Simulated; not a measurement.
# GaN (P6_3mc): N_i (6-fold void), q = −3

Aim: the structure, spin and electronic states of N_i (6-fold void) in GaN (P6_3mc) with charge −3. The model is a cell of 72 host atoms with 1 N put in.

Main program and level: unnamed code; plane-wave PAW DFT, r2SCAN and HSE06; relaxation and single points of a defect supercell at fixed charge in a uniform background.

### Step 1. The structure

The cell holds 73 atoms: 36 Ga and 37 N. Cell: a = 9.550 Å, b = 9.550 Å, c = 10.368 Å, α = 90.0°, β = 90.0°, γ = 120.0°. It derives from GaN (space group P6_3mc). Nearest the centre at fractional (0.721, 0.776, 0.344): N73 at 0.00 Å, N43 at 1.87 Å, Ga41 at 1.87 Å, N67 at 1.87 Å, Ga65 at 1.87 Å, Ga66 at 1.87 Å, N68 at 1.87 Å, N35 at 2.91 Å. The cell carries charge −3.

Structure file:

```xyz
73
Lattice="9.5498 0.0000 0.0000 -4.7749 8.2704 0.0000 0.0000 0.0000 10.3677" Properties=species:S:1:pos:R:3 pbc="T T T"
Ga    1.5916    0.9189    2.5873
Ga    0.0000    1.8378    5.1792
N     1.5916    0.9189    4.5405
N     0.0000    1.8378    1.9486
Ga    1.5916    0.9189    7.7711
Ga    0.0000    1.8378   10.3630
N     1.5916    0.9189    9.7243
N     0.0000    1.8378    7.1324
Ga    0.0000    3.6757    2.5873
Ga   -1.5917    4.5947    5.1792
N     0.0000    3.6757    4.5405
N    -1.5917    4.5947    1.9486
Ga    0.0000    3.6757    7.7711
Ga   -1.5917    4.5947   10.3630
N     0.0000    3.6757    9.7243
N    -1.5917    4.5947    7.1324
Ga   -1.5917    6.4325    2.5873
Ga   -3.1833    7.3515    5.1792
N    -1.5917    6.4325    4.5405
N    -3.1833    7.3515    1.9486
Ga   -1.5917    6.4325    7.7711
Ga   -3.1833    7.3515   10.3630
N    -1.5917    6.4325    9.7243
N    -3.1833    7.3515    7.1324
Ga    4.7750    0.9189    2.5873
Ga    3.1832    1.8378    5.1792
N     4.7750    0.9189    4.5405
N     3.1832    1.8378    1.9486
Ga    4.7750    0.9189    7.7711
Ga    3.1832    1.8378   10.3630
N     4.7750    0.9189    9.7243
N     3.1832    1.8378    7.1324
Ga    3.1833    3.6757    2.5873
Ga    1.5916    4.5947    5.1792
N     3.1833    3.6757    4.5405
N     1.5916    4.5947    1.9486
Ga    3.1833    3.6757    7.7711
Ga    1.5916    4.5947   10.3630
N     3.1833    3.6757    9.7243
N     1.5916    4.5947    7.1324
Ga    1.5917    6.4325    2.5873
Ga    0.0000    7.3515    5.1792
N     1.5917    6.4325    4.5405
N     0.0000    7.3515    1.9486
Ga    1.5917    6.4325    7.7711
Ga    0.0000    7.3515   10.3630
N     1.5917    6.4325    9.7243
N     0.0000    7.3515    7.1324
Ga    7.9582    0.9189    2.5873
Ga    6.3666    1.8378    5.1792
N     7.9582    0.9189    4.5405
N     6.3666    1.8378    1.9486
Ga    7.9582    0.9189    7.7711
Ga    6.3666    1.8378   10.3630
N     7.9582    0.9189    9.7243
N     6.3666    1.8378    7.1324
Ga    6.3666    3.6757    2.5873
Ga    4.7749    4.5947    5.1792
N     6.3666    3.6757    4.5405
N     4.7749    4.5947    1.9486
Ga    6.3666    3.6757    7.7711
Ga    4.7749    4.5947   10.3630
N     6.3666    3.6757    9.7243
N     4.7749    4.5947    7.1324
Ga    4.7749    6.4325    2.5873
Ga    3.1833    7.3515    5.1792
N     4.7749    6.4325    4.5405
N     3.1833    7.3515    1.9486
Ga    4.7749    6.4325    7.7711
Ga    3.1833    7.3515   10.3630
N     4.7749    6.4325    9.7243
N     3.1833    7.3515    7.1324
N     3.1833    6.4138    3.5639
```

Screening for the image-charge correction: ε∞ = (5.83, 5.83, 6.02), ε0 = (10.10, 10.10, 11.19), computed on the host (DFPT, PBEsol).

The cell's shortest repeat is 9.5 Å.

### Step 2. Geometry, r2SCAN

Each atom starts 0.05 Å or so off its site in a random direction: a symmetric start keeps its symmetry, and would miss off-centre moves and Jahn–Teller distortions. Forces are taken at one point at (¼, ¼, ¼). The cell holds 3 electrons more than the neutral one, with a uniform background that keeps it neutral on the whole.

File qm3.relax/input.yaml:

```yaml
crystal:
  lattice:
    - [3.18327261, 0.0, 0.0]
    - [-1.5916363, 2.75679494, 0.0]
    - [0.0, 0.0, 5.18383173]
  atoms:
    - { symbol: Ga, position: [0.666667, 0.333333, 0.499106] }
    - { symbol: Ga, position: [0.333333, 0.666667, 0.999106] }
    - { symbol: "N", position: [0.666667, 0.333333, 0.875894] }
    - { symbol: "N", position: [0.333333, 0.666667, 0.375894] }
  supercell: [3, 3, 2]
  defects:
    - { interstitial: { symbol: "N", position: [0.72109, 0.775513, 0.34375] } }
total_charge: -3
basis:
  ecutwfc: 500
  xc_grid: 2
hamiltonian:
  xc: r2scan
  pseudopotentials: { kind: paw, paw: { folder: soft_1 } }
kpoints:
  mp_grid: { grid: [1, 1, 1], shift: [0.25, 0.25, 0.25] }
scf:
  occupations: { method: fixed }
  max_iter: 100
output:
  forces: true
  charged_corrections:
    epsilon: [5.83, 5.83, 6.02]
    static_epsilon: [10.1, 10.1, 11.19]
    defect_position: [0.72109, 0.775513, 0.34375]
relax:
  f_tol: 0.02
  max_steps: 60
  random_displacement: { amplitude: 0.05, seed: 4259 }
checkpoint:
  write: "../qm3.relax.run"
  compress: false
  write_wavefunctions: true
  write_every: 100000
```

Started as:

```
$ dft run input.yaml --threads 32 --pin off --max-ram 84787MiB --backend cuda --events-out ev --progress --plain --runs-dir out --max-vram 78GiB
```

Numbers of over 12 decimals in the logs are rounded to 6 here.

The log of the run:

```text
[... repeated set-up lines and file paths are left out, and long positions are rounded to six places ...]
Engine: dft, aarch64-unknown-linux-gnu
Pseudopotentials: kind: paw
Pseudopotential: Ga, paw, valence charge 13, recommended cutoff 500 eV (meta_gga), soft_1/Ga.paw
Pseudopotential: N, paw, valence charge 5, recommended cutoff 500 eV (meta_gga), soft_1/N.paw
Functional definition: r2SCAN
  parameter k0 = 0.174
  parameter k1 = 0.065
  parameter a1 = 4.9479
  exchange = r2scan_x(k0 = k0, k1 = k1, a1 = a1)
  correlation = r2scan_c
[...]
Crystal: 73 atoms, lattice volume = 818.845 Å³
Basis set: ecut = 500 eV, 20899 PW (Γ), exchange–correlation on 144×144×160 points (8 copies of the dense FFT grid, shifted against one another)
Bands: 401, of which v1, the nominal top of the filled ones, is band 328 counted from 1 (327 counted from 0)
Symmetry: 1 space group operations
k-points: 1
Non-local potential: Ga, projectors of the file, l = 0: 2, l = 1: 2, l = 2: 3, l = 3: 1
Non-local potential: N, projectors of the file, l = 0: 2, l = 1: 2, l = 2: 1
PAW form: soft (Blöchl's): semilocal exchange-correlation on the pseudo side does not see the compensation charge
PAW frozen core: Ga, regenerated for the run's functional (the file was generated under x = pbe(κ = 0.804, μ = 0.219515), c = pbe(β = 0.066725))
PAW frozen core: N, regenerated for the run's functional (the file was generated under x = pbe(κ = 0.804, μ = 0.219515), c = pbe(β = 0.066725))
PAW one-centre angular grid: Ga, 590 points (default); XC on 160 Gauss nodes
PAW one-centre angular grid: N, 302 points (default); XC on 160 Gauss nodes
Initial density: superposition of atomic densities (chi_scale 0.1, normalization cell, long waves kept (reshape's long-wave potential 0.25 eV rms))
Initial wavefunctions: pseudopotential atomic-orbital guess
[...]
Functional: x = r2scan, c = r2scan; τ floored in thin density (d = 2e-4 eV/Å³)
SCF iter   1: F=—  HF=-150697.201749 eV  |Δ(HF+E_count)|=         —  Δρ=1.04e-1  dr2=8.07e1  dr2_τ=1.07e1  Hψ=1055
preconditioner: auto → Resta (q_TF=auto, 2.629 Å⁻¹)  ε∞=4.6  [insulator: Δε(μ)=0.298 eV  Ē_g=17.458 eV  n_scr=236 (ndim 8)  ℏωp=33.2 eV  f_vac=0.000  ε∞_Penn≈4.6]
SCF iter   2: F=—  HF=-150683.105170 eV  |Δ(HF+E_count)|=    1.41e1  Δρ=4.77e-2  dr2=1.07e1  dr2_τ=1.31e0  Hψ=774
[...]
SCF iter  11: F=-150685.150470 eV  HF=-150685.150475 eV  |Δ(HF+E_count)|=   2.06e-6  Δρ=2.69e-5  dr2=5.38e-6  dr2_τ=6.11e-7  Hψ=1173
SCF 1 converged in 11 iterations: F = -150685.150470 eV  dr2 = 5.38e-6
  greatest PAW one-centre occupation: 0.995 electrons in one spin orbital (limit 2), on the Ga atom at site 65 (counted from 0), in its partial waves of l = 2
relax step   1: F+E_penalty+E_count = -150685.15046987 eV  Δ(F+E_penalty+E_count) = +0.000e0 eV  max|allowed force component| = 5.571e0 eV/Å  Δτ_max = 0.0000 Å  (11 SCF iters, dr2 threshold 1.00e-5 eV, accepted)
[... the SCF cycles and remarks between the steps are left out from here to the last step ...]
relax step   2: F+E_penalty+E_count = -150689.36668829 eV  Δ(F+E_penalty+E_count) = -4.216e0 eV  max|allowed force component| = 4.332e0 eV/Å  Δτ_max = 0.1741 Å  (10 SCF iters, dr2 threshold 1.00e-4 eV, accepted)
relax step   3: F+E_penalty+E_count = -150692.34832961 eV  Δ(F+E_penalty+E_count) = -2.982e0 eV  max|allowed force component| = 2.813e0 eV/Å  Δτ_max = 0.1948 Å  (7 SCF iters, dr2 threshold 1.00e-4 eV, accepted)
relax step   4: F+E_penalty+E_count = -150693.47877303 eV  Δ(F+E_penalty+E_count) = -1.130e0 eV  max|allowed force component| = 2.613e0 eV/Å  Δτ_max = 0.1950 Å  (6 SCF iters, dr2 threshold 1.00e-4 eV, accepted)
relax step   5: F+E_penalty+E_count = -150694.18269192 eV  Δ(F+E_penalty+E_count) = -7.039e-1 eV  max|allowed force component| = 1.099e0 eV/Å  Δτ_max = 0.2000 Å  (6 SCF iters, dr2 threshold 1.00e-4 eV, accepted)
relax step   6: F+E_penalty+E_count = -150694.42517386 eV  Δ(F+E_penalty+E_count) = -2.425e-1 eV  max|allowed force component| = 2.692e-1 eV/Å  Δτ_max = 0.2000 Å  (6 SCF iters, dr2 threshold 1.00e-4 eV, accepted)
relax step   7: F+E_penalty+E_count = -150694.44312714 eV  Δ(F+E_penalty+E_count) = -1.795e-2 eV  max|allowed force component| = 2.801e-1 eV/Å  Δτ_max = 0.1852 Å  (7 SCF iters, dr2 threshold 4.53e-6 eV, accepted)
relax step   8: F+E_penalty+E_count = -150694.45684898 eV  Δ(F+E_penalty+E_count) = -1.372e-2 eV  max|allowed force component| = 2.119e-1 eV/Å  Δτ_max = 0.1394 Å  (7 SCF iters, dr2 threshold 4.90e-6 eV, accepted)
relax step   9: F+E_penalty+E_count = -150694.46451347 eV  Δ(F+E_penalty+E_count) = -7.664e-3 eV  max|allowed force component| = 4.308e-2 eV/Å  Δτ_max = 0.0825 Å  (6 SCF iters, dr2 threshold 2.57e-5 eV, accepted)
relax step  10: F+E_penalty+E_count = -150694.46614942 eV  Δ(F+E_penalty+E_count) = -1.636e-3 eV  max|allowed force component| = 2.165e-2 eV/Å  Δτ_max = 0.0265 Å  (7 SCF iters, accepted)
[...]
SCF iter   1: F=—  HF=-150694.462823 eV  |Δ(HF+E_count)|=         —  Δρ=5.49e-4  dr2=1.03e-3  dr2_τ=3.08e-3  Hψ=908
[...]
SCF iter   6: F=-150694.466258 eV  HF=-150694.466258 eV  |Δ(HF+E_count)|=   1.21e-7  Δρ=2.79e-6  dr2=6.68e-8  dr2_τ=9.57e-9  Hψ=1211
SCF 11 converged in 6 iterations: F = -150694.466258 eV  dr2 = 6.68e-8
relax step  11: F+E_penalty+E_count = -150694.46625774 eV  Δ(F+E_penalty+E_count) = -1.083e-4 eV  max|allowed force component| = 3.983e-3 eV/Å  Δτ_max = 0.0066 Å  (6 SCF iters, accepted)
[...]
NSCF: frozen V_eff on 1 k-points
the band table was solved once a step of the walk had ended and its energy, with any forces and stress, was formed, with the checks that follow a solve (1884 applications of the Hamiltonian). They found nothing against the state; [...]
[...]
iter 1 solved again at ethr=1.02e-11 eV; its pass at ethr=3.10e-3 eV (dr2=6.67e-8 eV) is discarded
SCF iter   1: F=—  HF=-150694.466258 eV  |Δ(HF+E_count)|=         —  Δρ=2.79e-6  dr2=6.68e-8  dr2_τ=9.57e-9  Hψ=1443
[...]
SCF iter   2: F=-150694.466258 eV  HF=-150694.466258 eV  |Δ(HF+E_count)|=   1.51e-9  Δρ=1.12e-6  dr2=1.03e-8  dr2_τ=1.82e-9  Hψ=1060
SCF 12 converged in 2 iterations: F = -150694.466258 eV  dr2 = 1.03e-8
[...]
NSCF: frozen V_eff on 1 k-points
the band table was solved once a step of the walk had ended and its energy, with any forces and stress, was formed, with the checks that follow a solve (1474 applications of the Hamiltonian). They found nothing against the state; [...]
SCF converged after 2 iterations
Free energy (F): -150694.466258 eV
Harris-Foulkes:  -150694.466258 eV  (|F-HF|=5.30e-9)
Internal energy: -150694.466258 eV  (E = F + TS)
E sigma→0 (E₀):  -150694.466258 eV
Fermi energy:    11.311481 eV
--- Per-component energies (eV) ---
  E_band       = -435.142362
  E_kinetic    = 8849.870289
  E_local      = -51192.784850  (includes V_loc(G=0)·N_el)
  E_nonlocal   = -1865.373298
  E_hartree    = 32486.057368
  E_xc         = -4267.025536
  E_vxc        = -5177.289341  (∫ρ·V_xc dr)
  E_paw        = -77226.867251  (= ΣΔE_a)
  E_vpaw       = -16304.139083  (= ΣTr[D̂ρ^β])
  E_aug_tail   = 0.000980  (compensation charges beyond the density's cutoff)
  E_vtau       = 282.459217  (kinetic-family band-sum trace: ∫τ·v_τ [+ j·A + Jᵃ·Aᵃ] dr)
  E_ewald      = -57453.739709
  E_core_change = -24.604250  (= ΣΔE_core)
  E_smearing   = -0.000000  (= −TS)
  E_closure    = 0.000000  (closes the sum)
  E_deformation_potential = -54.681699  (in the stress; not in F)
  Σ components = -150694.466258   (vs F -150694.466258, Δ=0.00e0)
--- Forces (eV/Å), atoms counted from 1 ---
  atom   1  Ga     0.00113164    -0.00045613    -0.00110680
  atom   2  Ga    -0.00206613     0.00091087    -0.00142071
  [... 4 atoms left out ...]
  [... 67 more lines of this table ...]
  max |Σ_I F_I| component: 8.54e-4 eV/Å
--- Charged-cell corrections in eV (Makov–Payne, q = -3.000 e, ε = [10.100, 10.100, 11.190]) ---
  F (periodic)     = -150694.466258  (uncorrected; the corrections below are reported, never added to it)
  E_corr1          = +1.888893  (monopole, q²α_M/2ε̄L, of the cell on which ε is isotropic)
  F Makov-Payne    = -150692.577365  (F + E_corr1; no measured alignment; for a localised charge, not one spread in a band: unchecked)
  no potential alignment in this run, which stands beside a crystal: run the host's input off dft write-host-input, and read the two finished runs by dft place-levels (neither reads a slab, a wire or a sheet, whose cell leaves a vacuum)
--- Band table (eV) ---
  k-point 0: bands = ["-7.1677", "-6.9888", "-6.8844", "-6.8311", "-6.6988", "-6.6128", "-6.5765", "-6.5447", "-6.5293", "-6.4782", [... rest cut ...]
--- Relaxed structure (11 steps of the walk, 11 accepted, 0 SCFs on fresh bases) ---
  F+E_penalty+E_count = -150694.46625774 eV   max|allowed force component| = 3.983e-3 eV/Å
  atoms:
    - { symbol: Ga, position: [0.223790, 0.111549, 0.250672] }
    - { symbol: Ga, position: [0.112762, 0.222944, 0.495951] }
    [... 4 atoms left out ...]
  [... 67 more lines of this table ...]
```

The job ended after 9 s (1 × NVIDIA GB200 with 32 threads of Arm Neoverse V2, shared host; peak memory 1.7 GiB).

Relaxation path:

```tsv
step	energy less that of the first step (eV)	largest force component (eV/Å)
1	0.0000	5.5711
2	-4.2162	4.3319
3	-7.1979	2.8135
4	-8.3283	2.6131
5	-9.0322	1.0992
6	-9.2747	0.2692
7	-9.2927	0.2801
8	-9.3064	0.2119
9	-9.3140	0.0431
10	-9.3157	0.0216
11	-9.3158	0.0040
```

The atoms that moved most (Å, from the sites as typed, ahead of the random displacement, the mean shift of all atoms taken out):

```tsv
atom	dx	dy	dz	length
N73	-0.070	-0.849	0.004	0.852
N43	-0.240	0.154	0.196	0.346
N67	0.209	0.085	0.167	0.281
N35	0.040	-0.207	0.168	0.270
Ga34	0.130	0.102	-0.140	0.216
N68	0.000	0.129	-0.153	0.200
Ga66	-0.012	-0.142	-0.138	0.198
Ga33	-0.004	0.173	0.092	0.196
```

The largest force component ends at 0.0040 eV/Å, within the tolerance of 0.02 eV/Å. The energy fell by 9.32 eV, counted from the randomly displaced start.

Neighbours of N73 at the end:

```tsv
atom	distance (Å)
Ga41	1.891
Ga33	1.934
Ga65	1.935
Ga34	2.203
Ga66	2.209
N43	2.348
N67	2.389
N35	2.389
Ga58	2.419
```

### Step 3. Single point on the relaxed structure

The relaxed structure is kept and the sampling changed to a 2×2×2 shifted mesh. This run also reports how far each state near the gap is spread.

The sampling is now a 2×2×2 shifted mesh.

File qm3.semi/input.yaml:

```yaml
crystal:
  checkpoint: "../qm3.relax.run"
  host: checkpoint
total_charge: -3
basis:
  ecutwfc: 500
  xc_grid: 2
hamiltonian:
  xc: r2scan
  pseudopotentials: { kind: paw, paw: { folder: soft_1 } }
kpoints:
  mp_grid: { grid: [2, 2, 2], shift: [0.5, 0.5, 0.5] }
scf:
  occupations: { method: fixed }
  max_iter: 100
output:
  forces: true
  charged_corrections:
    epsilon: [5.83, 5.83, 6.02]
    static_epsilon: [10.1, 10.1, 11.19]
    defect_position: [0.72109, 0.775513, 0.34375]
  eigenvalues: true
  eigenstates: { localisation: true }
checkpoint:
  read: "../qm3.relax.run"
  write: "../qm3.semi.run"
  compress: false
  write_wavefunctions: false
  write_every: 100000
```

The log of the run:

```text
[...]
crystal.checkpoint: the structure is that of <dir>, a `relax` run, at its step 11: its result, under r2scan at a charge of -3 e; 73 atoms read, 0 with a starting moment; crystal.structure_sha256 for this input is
[...]
device memory: the entry about to start is reckoned to put 14.8 GiB on a device that reports 170.0 GiB free (of which the cap on the GPU budget leaves the run 78.0 GiB)
GPU FFT provider: cuFFT
GPU libraries: cuBLAS 13.8.1, cuFFT 12.4.0, cuSOLVER 12.3.2
GPU matrix products: emulated (plane waves: as basis.precision tells), large ones in fixed point in workspaces of 1.00 GiB
Crystal: 73 atoms, lattice volume = 818.845 Å³
Basis set: ecut = 500 eV, 20899 PW (Γ), exchange–correlation on 144×144×160 points (8 copies of the dense FFT grid, shifted against one another)
Bands: 401, of which v1, the nominal top of the filled ones, is band 328 counted from 1 (327 counted from 0)
Symmetry: 1 space group operations
[...]
k-points: 4 of 8 (time reversal used)
[...]
Stability of the state it starts from, as read at its close in the unpolarized treatment: not read negative (Ritz values of 1 − χ₀K, real part plus size of imaginary part, from 1.1 to 1.4, by its mixing steps under no symmetry)
[...]
GPU buffer pool allocated for 414720 grid points (all kernels)
GPU transforms: local potential: pruned to the plane-wave sphere, on 72×72×75; band sums: pruned to the plane-wave sphere, on 72×72×80
[...]
SCF iter   7: F=-150692.977785 eV  HF=-150692.977785 eV  |Δ(HF+E_count)|=   2.63e-7  Δρ=3.75e-6  dr2=8.02e-8  dr2_τ=8.24e-9  Hψ=8641
SCF 1 converged in 7 iterations: F = -150692.977785 eV  dr2 = 8.02e-8
[...]
SCF converged after 7 iterations
Free energy (F): -150692.977785 eV
[...]
Internal energy: -150692.977785 eV  (E = F + TS)
E sigma→0 (E₀):  -150692.977785 eV
Fermi energy:    11.297645 eV
[...]
--- Forces (eV/Å), atoms counted from 1 ---
  atom   1  Ga    -0.00986776     0.00224646     0.00934517
  atom   2  Ga     0.01834052    -0.01308270     0.00867432
  [... 4 atoms left out ...]
  [... 67 more lines of this table ...]
  max |Σ_I F_I| component: 4.80e-4 eV/Å
[...]
F Makov-Payne    = n/a  (the rows are of the electrons' constant alone; dft place-levels tells what screens the charge)
[...]
--- Band table (eV) ---
[...]
```

Elapsed: 3.3 s, on 1 × NVIDIA GB200 with 32 threads; peak memory 1.6 GiB; 26 s of CPU time.

Under r2SCAN at a 2×2×2 shifted mesh the largest force component on this structure is 0.08 eV/Å.

States next to the filling edge at the first k-point, on the run's own zero (eigenstates.tsv). The participation number counts the atoms that a state is spread over, of 73; bands count from 0.

```tsv
spin	band	energy (eV)	occupation	participation	largest share on	share
both	322	9.179	2.00	33.5	N43	0.07
both	323	9.397	2.00	29.0	N43	0.09
both	324	9.424	2.00	31.4	N36	0.06
both	325	10.997	2.00	5.5	N73	0.39
both	326	11.173	2.00	5.3	N73	0.39
both	327	11.298	2.00	5.1	N73	0.41
both	328	13.413	0.00	67.4	N8	0.02
both	329	14.121	0.00	55.7	Ga42	0.03
both	330	14.270	0.00	62.5	N72	0.03
both	331	14.412	0.00	56.9	Ga5	0.04
both	332	14.487	0.00	63.8	Ga14	0.03
```

Under r2SCAN at the first k-point of a 2×2×2 shifted mesh, the highest filled state is spread over 5 of 73 atoms, and the lowest empty one, 2.12 eV above it, is spread over 67 of 73 atoms.

(Continued in part 2 of 2.)

[Logs are printed without paths, hosts, clocks, repeated set-up lines and the standing remarks that a program may print on its own settings, such as how far it seeks lower states.]

[Hosts, paths, dates, database ids (printed as entryN), source tags and the programs' standing remarks are cut or masked in the printed files.]

[A defect's name tells the site on which it was built; relaxed atoms can leave that site.]

[For some hosts the program warned that the k-mesh of the response run may be too coarse for force constants and the static dielectric constant; such warnings are not shown here.]
